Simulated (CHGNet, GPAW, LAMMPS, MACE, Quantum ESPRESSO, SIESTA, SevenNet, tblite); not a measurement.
# Quantum ESPRESSO on amorphous Zn25Hg15S40 (80 atoms): settings compared

How far do other settings of Quantum ESPRESSO move the forces in amorphous Zn25Hg15S40 (80 atoms)? One run of the same program serves as the yardstick.

Program: Quantum ESPRESSO 7.5. Level of theory: the method is named at each step. Results are calculated unless marked as measured.

## 1. Set-up

The cell holds 80 atoms: 25 Zn, 15 Hg and 40 S. Its edges and angles: a = 12.129 Å, b = 12.129 Å, c = 12.129 Å, α = 90.0°, β = 90.0°, γ = 90.0°. 80 atoms (25 Zn, 15 Hg, 40 S) placed at random at 5.51 g/cm³, melted at 2500 K for 10 ps at fixed volume with the Stillinger-Weber II-VI potential (Zhou et al., Phys. Rev. B 88, 085309 (2013)). Quenched from 2500 K to 300 K at 3 K/ps and fixed volume, held 5 ps, then minimised at fixed cell.

The yardstick, on the same geometry:

```
method                 : Kohn-Sham DFT, PBE, SSSP efficiency 1.3.0 pseudopotentials, plane waves (Quantum ESPRESSO 7.5); sssp-pbe-1.3.0-efficiency, cutoffs 55/440 Ry, Γ point
r.m.s. force component : 0.3827 eV/Å
longest force          : 1.455 eV/Å
pressure               : -0.7577 GPa
time                   : 14 min on 4 MPI ranks of Arm Neoverse V2, shared host
CPU time               : 56 min
```

## 2. PBE+D3(BJ), sssp-1.3.0-efficiency, 55/440 Ry

Method: Kohn-Sham DFT, PBE+D3(BJ), SSSP efficiency 1.3.0 pseudopotentials, plane waves.

pw.in

```
&control
  calculation = 'scf'
  pseudo_dir = './pseudo'
  outdir = './tmp'
  disk_io = 'none'
  tprnfor = .true.
  tstress = .true.
/
&system
  ibrav = 0
  nat = 80
  ntyp = 3
  ecutwfc = 55
  ecutrho = 440
  nosym = .true.
  occupations = 'smearing'
  smearing = 'fd'
  degauss = 0.003675
  vdw_corr = 'dft-d3'
  dftd3_version = 4
  dftd3_threebody = .false.
/
&electrons
  conv_thr = 4.0e-07
  electron_maxstep = 100
  mixing_beta = 0.4
  mixing_mode = 'plain'
  diagonalization = 'david'
/
ATOMIC_SPECIES
Zn 65.380 Zn.upf
Hg 200.592 Hg.upf
S 32.060 S.upf
CELL_PARAMETERS angstrom
12.12880 0.00000 0.00000
0.00000 12.12880 0.00000
0.00000 0.00000 12.12880
ATOMIC_POSITIONS crystal
Zn 0.50714 0.82008 0.21521
Zn 0.77795 0.18867 0.74032
Zn 0.20734 0.39273 0.98979
Zn 0.08029 0.16787 0.88995
Zn 0.36219 0.86284 0.78929
Zn 0.37641 0.51982 0.75668
Zn 0.60221 0.37127 0.51952
Zn 0.36149 0.19510 0.78150
Zn 0.86807 0.60439 0.65564
Zn 0.89244 0.43056 0.91276
Zn 0.33239 0.06324 0.05304
Zn 0.78781 0.64391 0.35979
Zn 0.30510 0.99391 0.33457
Zn 0.09244 0.80997 0.58537
Zn 0.10530 0.39126 0.69847
Zn 0.10826 0.66502 0.86567
Zn 0.55892 0.16432 0.27374
Zn 0.07241 0.14562 0.20730
Zn 0.01561 0.86083 0.29885
Zn 0.79431 0.36282 0.21119
Zn 0.56278 0.69045 0.56176
Zn 0.02882 0.59022 0.14634
Zn 0.12044 0.09064 0.55465
Zn 0.89887 0.89084 0.81551
Zn 0.72987 0.63801 0.08180
Hg 0.62596 0.95040 0.91681
Hg 0.20518 0.88158 0.04197
Hg 0.04546 0.44174 0.38548
Hg 0.77768 0.94862 0.24832
Hg 0.57645 0.67495 0.85638
Hg 0.26847 0.34019 0.25220
Hg 0.80222 0.10611 0.03286
Hg 0.32084 0.28752 0.51447
Hg 0.87852 0.15428 0.43389
Hg 0.52230 0.52193 0.27908
Hg 0.26882 0.66347 0.32097
Hg 0.36657 0.66000 0.05438
Hg 0.79684 0.90662 0.53876
Hg 0.55494 0.03441 0.56616
Hg 0.54670 0.35358 0.00261
S 0.49242 0.22297 0.63223
S 0.54094 0.82958 0.70384
S 0.36528 0.36656 0.87924
S 0.15007 0.64565 0.49326
S 0.21820 0.52598 0.14196
S 0.96041 0.44869 0.58079
S 0.20335 0.85021 0.25262
S 0.99396 0.94616 0.47422
S 0.75434 0.70461 0.53546
S 0.78135 0.77386 0.94038
S 0.74449 0.99098 0.73127
S 0.18589 0.20188 0.05549
S 0.30697 0.68181 0.85317
S 0.54903 0.51659 0.65249
S 0.95148 0.28111 0.28722
S 0.38559 0.92372 0.49448
[... 20 atom lines left out ...]
S 0.63911 0.32524 0.81101
S 0.25982 0.46703 0.61154
S 0.06989 0.97669 0.88330
S 0.86446 0.49660 0.09112
K_POINTS gamma
```

Command:

```sh
$ OMP_NUM_THREADS=1 mpirun -np 4 pw.x -in pw.in > output.txt
```

Output:

```text
Program PWSCF
     gamma-point specific algorithms are used
     one sub-group per band group will be used
     scalapack distributed-memory algorithm (size of sub-group:  2*  2 procs)
     Parallelization info
     sticks:   dense  smooth     PW     G-vecs:    dense   smooth      PW
     Min        4597    2298    575               469213   165902   20736
     Max        4600    2299    578               469224   165907   20742
     Sum       18393    9193   2305              1876865   663621   82951
     bravais-lattice index     =            0
     lattice parameter (alat)  =      22.9201  a.u.
     unit-cell volume          =   12040.6548 (a.u.)^3
     number of atoms/cell      =           80
     number of atomic types    =            3
     number of electrons       =      1040.00
     number of Kohn-Sham states=          624
     kinetic-energy cutoff     =      55.0000  Ry
     charge density cutoff     =     440.0000  Ry
     scf convergence threshold =      4.0E-07
     mixing beta               =       0.4000
     number of iterations used =            8  plain     mixing
     Exchange-correlation=  SLA  PW   PBX  PBC
                           (   1   4   3   4   0   0   0)
     crystal axes: (cart. coord. in units of alat)
               a(1) = (   1.000000   0.000000   0.000000 )
               a(2) = (   0.000000   1.000000   0.000000 )
               a(3) = (   0.000000   0.000000   1.000000 )
     reciprocal axes: (cart. coord. in units 2 pi/alat)
               b(1) = (  1.000000  0.000000  0.000000 )
               b(2) = (  0.000000  1.000000  0.000000 )
               b(3) = (  0.000000  0.000000  1.000000 )
     PseudoPot. # 1 for Zn:
     Pseudo is Ultrasoft, Zval = 20.0
     PseudoPot. # 2 for Hg:
     Pseudo is Norm-conserving, Zval = 20.0
     PseudoPot. # 3 for S :
     Pseudo is Ultrasoft + core correction, Zval =  6.0
     atomic species   valence    mass     pseudopotential
     Zn               20.00    65.38000     Zn( 1.00)
     Hg               20.00   200.59200     Hg( 1.00)
     S                 6.00    32.06000     S ( 1.00)
     No symmetry found
   Cartesian axes
     --------------------------------------------
     DFT-D3 Dispersion Correction (no 3-body):
     --------------------------------------------
       Reference C6 values for interpolation:
         atom   Coordination number   C6
         S          0.000           268.01
         S          0.995           261.99
         S          1.990           251.62
         Zn         0.000           681.04
         Zn         1.942           306.91
         Hg         0.000           724.15
         Hg         1.990           597.72
       Values used:
         atom   Coordination number  R0_AB[au]  C6      C8
         Zn         3.751            3.053    306.91  23930.67
         Zn         4.034            3.053    306.91  23930.67
         Zn         4.475            3.053    306.91  23930.67
         Zn         4.225            3.053    306.91  23930.67
         Zn         4.315            3.053    306.91  23930.67
         Zn         4.410            3.053    306.91  23930.67
[...]
S          3.346            3.128    251.62  12327.25
         S          3.136            3.128    251.62  12327.26
         S          4.017            3.128    251.62  12327.25
         Molecular C6 ( Ry / a.u.^6 ) =   2064131.07
     number of k points=     1  Fermi-Dirac smearing, width (Ry)=  0.0037
                       cart. coord. in units 2pi/alat
        k(    1) = (   0.0000000   0.0000000   0.0000000), wk =   2.0000000
     Dense  grid:   938433 G-vectors     FFT dimensions: ( 160, 160, 160)
     Smooth grid:   331811 G-vectors     FFT dimensions: ( 120, 120, 120)
     Initial potential from superposition of free atoms
     starting charge    1039.9939, renormalised to    1040.0000
     Starting wfcs are  635 randomized atomic wfcs
     Self-consistent Calculation
     iteration #  1     ecut=    55.00 Ry     beta= 0.40
     Threshold (ethr) on eigenvalues was too large:
     Diagonalizing with lowered threshold
     total energy              =  -17155.45061880 Ry
     estimated scf accuracy    <       7.87718844 Ry
     iteration #  2     ecut=    55.00 Ry     beta= 0.40
     total energy              =  -17153.61693607 Ry
     estimated scf accuracy    <      36.99745356 Ry
     iteration #  3     ecut=    55.00 Ry     beta= 0.40
     total energy              =  -17157.65416435 Ry
     estimated scf accuracy    <       5.47241473 Ry
     iteration #  4     ecut=    55.00 Ry     beta= 0.40
     total energy              =  -17157.93340004 Ry
     estimated scf accuracy    <       2.38628339 Ry
     iteration #  5     ecut=    55.00 Ry     beta= 0.40
     total energy              =  -17158.10647747 Ry
     estimated scf accuracy    <       0.69791744 Ry
     iteration #  6     ecut=    55.00 Ry     beta= 0.40
     total energy              =  -17158.10890902 Ry
     estimated scf accuracy    <       0.36501289 Ry
[...]
total energy              =  -17158.14554190 Ry
[...]
iteration # 20     ecut=    55.00 Ry     beta= 0.40
     total energy              =  -17158.14554230 Ry
     estimated scf accuracy    <       0.00000084 Ry
     iteration # 21     ecut=    55.00 Ry     beta= 0.40
     total energy              =  -17158.14554248 Ry
     estimated scf accuracy    <       0.00000077 Ry
     iteration # 22     ecut=    55.00 Ry     beta= 0.40
     End of self-consistent calculation
          k = 0.0000 0.0000 0.0000 ( 41476 PWs)   bands (ev):
  -118.5651-118.5449-118.5055-118.3083-118.3068-118.2892-118.2679-118.0919
  -118.0797-118.0268-117.9951-117.9927-117.9710-117.9444-117.9437-117.9068
  -117.8884-117.8746-117.8332-117.8166-117.7668-117.7444-117.7406-117.7327
  -117.6679-107.6285-107.5483-107.4616-107.3272-107.3026-107.2175-107.1774
  -107.1332-107.1328-107.1228-107.0860-107.0859-107.0643-106.9932-106.9063
   -72.7843 -72.7644 -72.7353 -72.7172 -72.6922 -72.6906 -72.6837 -72.6700
   -72.6429 -72.5001 -72.4935 -72.4846 -72.4760 -72.4725 -72.4664 -72.4560
   -72.4556 -72.4546 -72.4385 -72.4362 -72.4189 -72.2759 -72.2754 -72.2653
   -72.2494 -72.2447 -72.2319 -72.2233 -72.1884 -72.1813 -72.1771 -72.1726
   -72.1592 -72.1590 -72.1522 -72.1516 -72.1470 -72.1415 -72.1413 -72.1310
   -72.1251 -72.1055 -72.1032 -72.0992 -72.0977 -72.0868 -72.0768 -72.0734
[...]
13.3920  13.3980  13.4450  13.4855  13.5666  13.5919  13.6080  13.6644
    13.7183  13.7917  13.8320  13.8442  13.8943  13.9174  13.9271  14.0140
    14.0409  14.0533  14.0684  14.1254  14.1761  14.2063  14.2649  14.2848
     the Fermi energy is     7.7302 ev
!    total energy              =  -17158.14554231 Ry
     estimated scf accuracy    <       0.00000032 Ry
     smearing contrib. (-TS)   =      -0.02154083 Ry
     internal energy E=F+TS    =  -17158.12400147 Ry
     The total energy is F=E-TS. E is the sum of the following terms:
     one-electron contribution =  -14869.40576442 Ry
     hartree contribution      =    7639.39137269 Ry
     xc contribution           =   -1803.28149512 Ry
     ewald contribution        =   -8123.03975037 Ry
     DFT-D3 Dispersion         =      -1.78836425 Ry
     convergence has been achieved in  22 iterations
     Forces acting on atoms (cartesian axes, Ry/au):
     atom    1 type  1   force =     0.00364457   -0.00693066    0.02310781
     atom    2 type  1   force =    -0.01734316    0.01873263   -0.00279919
     atom    3 type  1   force =     0.00589415    0.00246668   -0.01093804
     atom    4 type  1   force =    -0.01126291   -0.02094241   -0.00847663
     atom    5 type  1   force =     0.00546406   -0.00202585   -0.02432243
     atom    6 type  1   force =     0.01242486   -0.00903013   -0.02235690
[...]
atom   78 type  3   force =    -0.00324182    0.00405227   -0.01731469
     atom   79 type  3   force =    -0.00434719   -0.01088198   -0.01878754
     atom   80 type  3   force =    -0.00699515   -0.00237981    0.00944320
     Total force =     0.230425     Total SCF correction =     0.003514
     Computing stress (Cartesian axis) and pressure
          total   stress  (Ry/bohr**3)                   (kbar)     P=      -30.96
  -0.00018521   0.00007187  -0.00001191          -27.24       10.57       -1.75
   0.00007187  -0.00026130  -0.00002601           10.57      -38.44       -3.83
  -0.00001191  -0.00002601  -0.00018491           -1.75       -3.83      -27.20
     Message from routine punch:
     Nothing written, as per user request (disk_io='none')
```

The job ended after 14 min (4 MPI ranks of Arm Neoverse V2, shared host; peak memory 6.8 GiB; 56 min of CPU time).

Banners, paths, timers and routine set-up lines are dropped from the logs unmarked, and long logs keep their key lines alone; longer cuts are marked.

Against the reference:

| Quantity | Value |
| --- | --- |
| r.m.s. force component | 0.3824 eV/Å |
| r.m.s. difference of force components | 7.958 meV/Å |
| longest difference of force vectors | 25.37 meV/Å |
| force difference over r.m.s. force | 2.079 % |
| slope of forces against the reference's | 0.9991 |
| correlation of force components | 0.9998 |
| pressure | -3.096 GPa |
| pressure difference | -2.338 GPa |

Length of the force difference by element (eV/Å):

```tsv
element	atoms	mean	most
Hg	15	0.012	0.020
S	40	0.015	0.025
Zn	25	0.010	0.017
```

A closer look about Hg35, picked at random: 9 atoms, nearest first, numbered in the order of the input, with positions taken from that point.

```tsv
atom	x	y	z	distance (Å)	bonds	Fx	Fy	Fz (eV/Å)
Hg35	0.00	0.00	0.00	0.00	4	0.20	0.34	0.52
S59	0.35	0.38	-2.56	2.61	5	0.33	0.42	-0.27
S61	2.34	-0.71	0.94	2.62	4	0.03	0.22	0.13
S71	-0.67	-2.44	0.91	2.69	5	0.33	-0.16	-0.20
S72	-0.70	2.33	1.28	2.74	4	0.16	-0.37	-0.58
Hg36	-3.07	1.72	0.51	3.56	4	-0.09	-0.02	0.73
Zn7	0.97	-1.83	2.92	3.58	5	0.24	0.21	0.34
S64	2.14	2.87	-0.59	3.63	4	-0.38	0.23	-0.36
Zn12	3.22	1.48	0.98	3.68	4	0.22	-0.47	-0.03
```

Forces lie 2.1 % from the reference's, at 1.0 times its CPU time.

## 3. What came out

- force difference from the reference: QE PBE+D3(BJ), sssp-1.3.0-efficiency, 55/440 Ry, 2.1 %
- its CPU time: 56 min

**Reading.** In the reference's own program, potentials and cutoffs, a change of model alone moves forces by 2.1 % (QE PBE+D3(BJ), sssp-1.3.0-efficiency, 55/440 Ry). The reference's pressure holds the uncorrected Pulay stress of its 55 Ry basis, so small pressure differences, and their order, may be the reference's own error. The quench rate of 3 K/ps is many orders above laboratory rates, so the cell is likely richer in defects and strain than a real sample. The network of bonds at the start is that of the classical potential that made the cell, and needn't be the one that DFT or experiment would give. The electronic-structure runs sample only Γ, in a cell whose shortest periodic width is 12 Å, which is coarse for a cell with partly filled levels. Spin–orbit coupling is left out, which matters for the levels of the heavy elements.

[Also dropped from logs without a mark: logging warnings of Python, and SIESTA's first energy breakdown and zero terms.]

[Logs are printed without paths, hosts, clocks, repeated set-up lines and the standing remarks that a program may print on its own settings, such as how far it seeks lower states.]

[Hosts, paths, dates, database ids (printed as entryN), source tags and the programs' standing remarks are cut or masked in the printed files.]
